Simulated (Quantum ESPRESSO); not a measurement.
# Bands by layer and vacuum level of the (100) face of wurtzite ZnO (28-atom slab)

Aim: the bands that angle-resolved photoemission would see on the (100) face of wurtzite ZnO (28-atom slab), and the vacuum level.

What experiments report for this system:
- Work function, clean annealed (10-10) surface: 4.4 eV (photoemission; single crystal, Ar sputtered and annealed in ultrahigh vacuum; 100 K; n-doped sample with donor-type surface defects; work function depends on surface preparation and band bending; value stated in passing in a figure caption). “Ultrafast generation and decay of a surface metal”, 2021, pmc:7881126.
- Work function, pristine mixed-terminated surface: 4.5 eV (laser photoelectron spectroscopy, secondary electron cutoff; hydrothermal single crystal, sputtered and annealed in UHV; Freshly annealed surface; illumination lowers the work function by a few 10 meV). “Local Aspects of Hydrogen-Induced Metallization of the ZnO(10\mathbf\overline10) Surface”, 2015, arxiv:1502.04869.

Method: DFT, PBEsol, plane waves, ultrasoft GBRV pseudopotentials, scalar-relativistic, in Quantum ESPRESSO 7.5.

Most raw output is cut from this account.

## (1) Starting point

The cell holds 28 atoms: 14 Zn and 14 O. Its edges and angles: a = 3.249 Å, b = 5.206 Å, c = 31.822 Å, α = 90.0°, β = 90.0°, γ = 90.0°. It derives from ZnO. How the cell was made: stoichiometric; both faces alike; atoms in the cell: 28. Regions: L1, 2 atoms (1 Zn and 1 O); L2, 2 atoms (1 Zn and 1 O); L3, 2 atoms (1 Zn and 1 O); mid, 4 atoms (2 Zn and 2 O); rest, 18 atoms (9 Zn and 9 O). Vacuum lies along c.

## (2) Relaxation

Levels and vacuum steps follow bond lengths, so the atoms are relaxed first. 12 atoms are held to stand for the bulk.

File relax.in:

```
&control
  calculation = 'relax'
  prefix = 'pes'
  outdir = './tmp'
  pseudo_dir = './pp'
  tprnfor = .true.
  nstep = 45
  forc_conv_thr = 0.00117
/
&system
  ibrav = 0
  nat = 28
  ntyp = 2
  ecutwfc = 40.0
  ecutrho = 200.0
  occupations = 'smearing'
  nbnd = 202
  smearing = 'fd'
  degauss = 0.00147
/
&electrons
  conv_thr = 1.7e-07
  mixing_beta = 0.3
  electron_maxstep = 120
  mixing_mode = 'local-TF'
/
&ions
/
ATOMIC_SPECIES
Zn 65.3800 zn_pbesol_v1.uspp.F.UPF
O 15.9990 o_pbesol_v1.2.uspp.F.UPF
CELL_PARAMETERS angstrom
 3.249308000 0.000000000 0.000000000
 0.000000000 5.205709000 0.000000000
 0.000000000 0.000000000 31.821894061
ATOMIC_POSITIONS crystal
Zn 0.250000000 0.000000000 0.780025665
O 0.250000000 0.620990000 0.780025665
Zn 0.750000000 0.500000000 0.750549279
O 0.750000000 0.120990000 0.750549279
Zn 0.750000000 0.000000000 0.691596507
O 0.750000000 0.620990000 0.691596507
Zn 0.250000000 0.500000000 0.662120122
O 0.250000000 0.120990000 0.662120122
[... 16 atom lines left out ...]
Zn 0.250000000 0.000000000 0.249450721
O 0.250000000 0.620990000 0.249450721
Zn 0.750000000 0.500000000 0.219974335
O 0.750000000 0.120990000 0.219974335
K_POINTS automatic
6 4 1 0 0 0
```

On the command line:

```
$ OMP_NUM_THREADS=1 mpirun -n 4 pw.x -nk 2 -in relax.in > relax.out
```

Wall time 72 min (4 MPI ranks of Intel Xeon at 2.70GHz, shared host).

The run was cut off at its time limit.

## (3) Self-consistent run

The self-consistent run comes first.

File scf.in:

```
&control
  calculation = 'scf'
  prefix = 'pes'
  outdir = './tmp'
  pseudo_dir = './pp'
  tprnfor = .true.
/
&system
  ibrav = 0
  nat = 28
  ntyp = 2
  ecutwfc = 40.0
  ecutrho = 200.0
  occupations = 'smearing'
  nbnd = 202
  smearing = 'fd'
  degauss = 0.00147
/
&electrons
  conv_thr = 1.7e-07
  mixing_beta = 0.3
  electron_maxstep = 120
  mixing_mode = 'local-TF'
/
ATOMIC_SPECIES
Zn 65.3800 zn_pbesol_v1.uspp.F.UPF
O 15.9990 o_pbesol_v1.2.uspp.F.UPF
CELL_PARAMETERS angstrom
 3.249307870 0.000000000 0.000000000
 0.000000000 5.205709640 0.000000000
 0.000000000 0.000000000 31.821891930
ATOMIC_POSITIONS crystal
Zn 0.250000000 -0.022523390 0.774838500
O 0.250000000 0.627435890 0.779391270
Zn 0.750000000 0.512782900 0.753047940
O 0.750000000 0.125787850 0.753118220
Zn 0.750000000 -0.001633630 0.691465460
O 0.750000000 0.619876220 0.691141410
Zn 0.250000000 0.502635980 0.662342810
O 0.250000000 0.119883620 0.662607060
[... 16 atom lines left out ...]
Zn 0.250000000 0.012782900 0.246952060
O 0.250000000 0.625787850 0.246881780
Zn 0.750000000 0.477476610 0.225161500
O 0.750000000 0.127435890 0.220608730
K_POINTS automatic
8 6 1 0 0 0
```

On the command line:

```
$ OMP_NUM_THREADS=1 mpirun -n 4 pw.x -nk 4 -in scf.in > scf.out
```

It took 28 min on 4 MPI ranks.

Numbers from this step:

| Property | Result |
| --- | --- |
| free energy | -94006.3641 eV |
| Fermi energy | 3.717 eV |
| gap on the k-mesh | 0.6917 eV |

## (4) Planar potential and vacuum level

pp.x writes the bare plus Hartree potential and average.x takes its planar mean, whose flat part in the vacuum is the vacuum level.

File pp.in:

```
&inputpp
  prefix = 'pes'
  outdir = './tmp'
  filplot = 'v.dat'
  plot_num = 11
/
```

File average.in:

```
1
v.dat
1.0
400
3
3.779
```

On the command line:

```
$ OMP_NUM_THREADS=1 pp.x -in pp.in > pp.out
$ OMP_NUM_THREADS=1 average.x < average.in > average.out
```

Run time: 6.9 s. Hardware: 1 MPI rank.

Numbers from this step:

```
ionisation potential, upper face                                    : 5.52 eV
upper vacuum level less the lowest empty level (Kohn–Sham affinity) : 4.828 eV
ionisation potential, lower face                                    : 5.52 eV
```

The planar mean, electrostatic potential oscillates, so the rows of the table below give means over windows of 1.43 Å about each position, cut where the curve ends. Its maxima inside the range that stand out by 2 % of the span (Å: eV): 8.8: 2.62, 10.3: -6.86, 11.7: 2.39, 13.1: -6.58, 14.5: 2.34, 15.9: -6.57, 17.3: 2.34, 18.7: -6.58, 20.1: 2.39, 21.6: -6.86, 23.0: 2.62. Its minima: 7.6: -9.47, 9.9: -7.69, 10.7: -7.68, 12.7: -7.61, 13.5: -7.58, 15.5: -7.61, 16.3: -7.61, 18.3: -7.58, 19.1: -7.61, 21.2: -7.68, 21.9: -7.69, 24.2: -9.47.

From the valence-band maximum. Table of planar mean, electrostatic potential by z; means over each step:

z (Å), planar mean, electrostatic potential (eV) and a bar from the least value:
```
     0.71       5.52 ##############################
     2.15       5.52 ##############################
     3.58       5.52 ##############################
     5.01       5.44 ##############################
     6.44       0.20 ################
     7.87      -6.26 
     9.30      -1.71 ############
    10.73      -5.30 ##
    12.16      -2.16 ##########
    13.59      -4.98 ###
    15.02      -2.46 ##########
    16.45      -4.70 ####
    17.88      -2.73 #########
    19.31      -4.41 #####
    20.74      -2.97 ########
    22.17      -4.10 ######
    23.60      -3.45 #######
    25.03      -3.26 ########
    26.46       5.28 #############################
    27.89       5.52 ##############################
    29.32       5.52 ##############################
    30.75       5.52 ##############################
```

## (5) Projected DOS and spectra

projwfc.x splits the states by atom and shell, which the spectra need, since each shell has its own cross section.

File projwfc.in:

```
&projwfc
  prefix = 'pes'
  outdir = './tmp'
  filpdos = 'pes'
  ngauss = 0
  degauss = 0.00882
  DeltaE = 0.05
  Emin = -26.28
  Emax = 15.72
/
```

On the command line:

```
$ OMP_NUM_THREADS=1 mpirun -n 4 projwfc.x -in projwfc.in > projwfc.out
```

It took 25 s on 4 MPI ranks; 1.7 min of CPU time.

This step gave:

```yaml
zero_of_energy: valence-band maximum
gap_from_the_dos_mesh: 0.692 eV
share_of_occupied_states_in_no_projected_shell: 0.0012 of the occupied states in the window
```

The DOS has structure finer than the step of the table below, so its rows give means over 1 eV, whole bins alone (the curve runs from -20.0 to 6.73 eV). Peaks (eV: height): total -17.4: 40.9, -5.7: 87.1, -4.6: 95.5, -1.5: 36.4; Zn 3d -5.7: 63.4, -4.6: 92.1; O 2p -6.3: 19.2, -5.7: 20.5, -1.5: 24.5; Zn 4p -17.4: 6.06, 4.5: 3.21, 5.6: 4.89, 6.0: 4.66; Zn 4s -6.3: 3.81, -3.9: 2.44, 5.5: 2.14, 6.0: 1.82.

DOS against E, zero at the valence-band maximum; means over each step; values in states/eV/cell:

```
E (eV)   total    Zn 3d     O 2p    Zn 4p    Zn 4s     O 2s
   -19       0        0        0        0   1.1e-5        0
   -18    11.1    0.240  0.00503     1.95    0.796     8.12
   -17    16.8    0.585   0.0251     2.43    0.475     13.3
   -16  0.0692  0.00280   3.7e-4  0.00971  0.00180   0.0544
   -15       0        0        0        0        0        0
   -14       0        0        0        0        0        0
   -13       0        0        0        0        0        0
   -12       0        0        0        0        0        0
   -11       0        0        0        0        0        0
   -10       0        0        0        0        0        0
    -9       0        0        0        0        0        0
    -8       0        0        0        0        0        0
    -7   0.794    0.435    0.263   0.0358   0.0545  0.00311
    -6    58.2     37.9     16.1     2.03     1.97    0.127
    -5    61.4     53.3     6.44    0.873    0.671   0.0743
    -4    35.0     27.7     4.81    0.633     1.43    0.380
    -3    17.0     6.86     7.25     1.34     1.02    0.457
    -2    23.1     6.07     14.1     1.97    0.626    0.323
    -1    24.9     5.50     17.6     1.37    0.236    0.123
     0    3.64    0.759     2.72    0.112   0.0184  0.00834
     1   0.241  0.00481   0.0465   0.0282    0.106   0.0535
     2    1.02   0.0165    0.248    0.248    0.303    0.200
     3    2.64   0.0246    0.648    0.902    0.587    0.448
     4    4.74   0.0232     1.05     2.03    0.909    0.667
     5    7.30   0.0344     1.20     3.24     1.42    0.924
     6    8.89   0.0538     1.21     3.81     1.58    0.895
```

Sums over each group's atoms; a table of it gives point samples, which can step over narrow peaks. The DOS of the group by E, zero at the valence-band maximum; 7 of 25 lines; values in states/eV:

```
E (eV)  other layers: Zn 3d  other layers: O 2p  middle: Zn 3d  layer 3: Zn 3d  layer 2: Zn 3d  middle: O 2p  layer 1: Zn 3d
   -19                    0                   0              0               0               0             0               0
   -18               0.0624             0.00277         0.0110         0.00688         0.00606        3.4e-4          0.0209
   -17                0.196              0.0110         0.0173          0.0177          0.0402        5.7e-5          0.0329
   -16                    0                   0              0               0               0             0               0
   -15                    0                   0              0               0               0             0               0
   -14                    0                   0              0               0               0             0               0
   -13                    0                   0              0               0               0             0               0
   -12                    0                   0              0               0               0             0               0
   -11                    0                   0              0               0               0             0               0
   -10                    0                   0              0               0               0             0               0
    -9                    0                   0              0               0               0             0               0
    -8                    0                   0              0               0               0             0               0
    -7                    0                   0              0               0               0             0          1.1e-5
    -6                 20.8                10.5           4.73            3.04           0.780          2.52            3.49
    -5                 20.1                2.48           2.99            3.56            2.82         0.361            3.47
    -4                 11.6                3.61           2.41           0.960            2.78         0.931           0.595
    -3                 3.89                4.10          0.824           0.404           0.549         0.898           0.334
    -2                 3.88                9.03          0.826           0.461           0.412          1.84           0.304
    -1                 3.49                11.0          0.831           0.313           0.435          2.50           0.251
     0                0.139               0.443        0.00692         0.00693          0.0660        0.0249          0.0246
     1              0.00135              0.0121         4.0e-4          8.0e-5          1.3e-4       0.00423          2.9e-4
     2               0.0107               0.173        0.00133          9.7e-4         0.00110        0.0257         0.00353
     3               0.0142               0.393        0.00136         0.00106         0.00150        0.0867         0.00772
     4               0.0140               0.650        0.00124         0.00106         0.00158         0.110         0.00696
     5               0.0155               0.648        0.00365         0.00342         0.00135         0.144         0.00176
     6               0.0357               0.771        0.00825         0.00470         0.00339         0.165         0.00370
```

This run's widths, added to any smearing of the DOS itself: Gaussian 0.2 eV, Lorentzian 0.1 eV. Table of intensity by binding energy, zero at the valence-band maximum; values in % of the maximum within 13 eV:

```
binding energy (eV)  21.2 eV  40.8 eV  1486.7 eV  5414.7 eV
                 -1    0.630    0.491      0.149      0.179
                  0     6.74     5.65      0.835      0.908
                  1     69.1     47.1       8.55       10.1
                  2     57.5     39.7       9.88       14.0
                  3     30.9     24.4       10.2       15.5
                  4     32.4     34.8       27.8       35.1
                  5     39.0     54.2       47.4       48.3
                  6     77.1     69.6       45.5       53.6
                  7     2.12     2.08       1.32       1.57
                  8    0.562    0.559      0.388      0.452
                  9    0.286    0.286      0.202      0.243
                 10    0.178    0.180      0.129      0.165
                 11    0.124    0.127     0.0936      0.132
                 12        -   0.0976     0.0757      0.122
                 13        -   0.0818     0.0694      0.135
                 14        -   0.0775     0.0761      0.182
                 15        -   0.0946      0.113      0.329
                 16        -    0.249      0.336       1.12
                 17        -     6.20       9.44       32.8
                 18        -     4.30       8.00       30.5
                 19        -    0.127      0.214      0.743
```

Maxima picked by a test of local sharpness, so broad peaks and shoulders can be missing; peaks within 0.45 eV of a curve's cut are left out. Valence peaks, by row:

```
photon energy (eV)  binding energy (eV)  height (% of the maximum within 13 eV)  main shell  its share (%)
              21.2                6.194                                   78.87        O 2p          79.17
              21.2                5.644                                     100        O 2p          69.37
              21.2                4.594                                   51.38       Zn 3d          78.83
              21.2                3.844                                   36.29        O 2p          73.35
              21.2                3.194                                   32.44        O 2p          84.87
              21.2                1.394                                    88.2        O 2p          94.98
              40.8                17.39                                   13.89        O 2s          92.22
              40.8                16.74                                   9.578        O 2s          89.84
              40.8                6.194                                    70.4        O 2p          52.75
              40.8                5.594                                     100       Zn 3d          60.16
              40.8                4.594                                   78.86       Zn 3d          90.11
              40.8                3.894                                   34.81       Zn 3d           55.2
              40.8                3.194                                   26.94        O 2p          64.83
              40.8                1.394                                   57.37        O 2p          86.73
              1487                17.39                                    32.2        O 2s          92.39
              1487                16.79                                   10.45        O 2s          91.42
              1487                5.594                                   75.45       Zn 3d          97.16
              1487                4.594                                     100       Zn 3d          99.24
              1487                2.544                                   10.56       Zn 3d          81.97
              1487                1.444                                   12.03       Zn 3d          81.41
              5415                17.39                                   114.7        O 2s          92.71
              5415                16.79                                   35.72        O 2s          91.73
              5415                6.144                                   53.09       Zn 3d          69.71
              5415                5.594                                   78.12       Zn 3d          90.49
              5415                4.594                                     100       Zn 3d          96.29
              5415                2.594                                   15.82       Zn 3d          52.87
              5415                1.444                                   14.81       Zn 3d          64.02
```

The intensity has structure finer than the step of the table below, so its rows give means over 1 eV, whole bins alone (the curve runs from -20.0 to 1.43 eV). Peaks (eV: height): Zn L-alpha -4.7: 99.7; O K -5.7: 83.0, -1.4: 99.7; O K, E along x -6.2: 81.6, -1.4: 89.0; O K, E along y -5.7: 88.8, -1.4: 123; O K, E along z -5.7: 79.3, -1.4: 86.9.

Shapes are the site's partial DOS without matrix elements, which overweights lines from ligand s bands. Table of intensity by emission energy less the core level's binding energy, zero at the valence-band maximum; means over each step; values in % of the unpolarised maximum:

```
emission energy less the core level's binding energy (eV)  Zn L-alpha     O K  O K, E along x  O K, E along y  O K, E along z
                                                      -19       0.227  0.0366          0.0361          0.0370          0.0366
                                                      -18       0.700  0.0657          0.0554          0.0769          0.0647
                                                      -17        1.01   0.152          0.0650           0.158           0.234
                                                      -16       0.397  0.0685          0.0574          0.0701          0.0780
                                                      -15       0.331  0.0672          0.0673          0.0676          0.0667
                                                      -14       0.380  0.0809          0.0820          0.0814          0.0793
                                                      -13       0.470   0.101           0.103           0.101          0.0981
                                                      -12       0.611   0.130           0.133           0.131           0.126
                                                      -11       0.834   0.175           0.180           0.176           0.168
                                                      -10        1.22   0.251           0.260           0.254           0.240
                                                       -9        1.98   0.405           0.424           0.411           0.380
                                                       -8        3.93   0.826           0.881           0.842           0.755
                                                       -7        13.8    6.12            7.25            6.21            4.88
                                                       -6        62.2    69.7            73.7            72.8            62.6
                                                       -5        89.0    33.3            33.6            33.0            33.2
                                                       -4        57.5    24.2            25.1            23.4            24.1
                                                       -3        21.0    36.5            36.7            34.2            38.8
                                                       -2        14.7    67.3            68.2            63.9            69.7
                                                       -1        11.0    79.1            69.8            86.2            81.2
                                                        0        3.91    16.0            16.2            11.9            20.0
```

[end of part 1 of 2]

[Logs are printed without paths, hosts, clocks, repeated set-up lines and the standing remarks that a program may print on its own settings, such as how far it seeks lower states.]

[Hosts, paths, dates, database ids (printed as entryN), source tags and the programs' standing remarks are cut or masked in the printed files.]

[Maps of the electrostatic potential energy from the unnamed code leave out the sawtooth potential of an applied field or a dipole correction, so their vacuum need not be flat; work functions include it.]
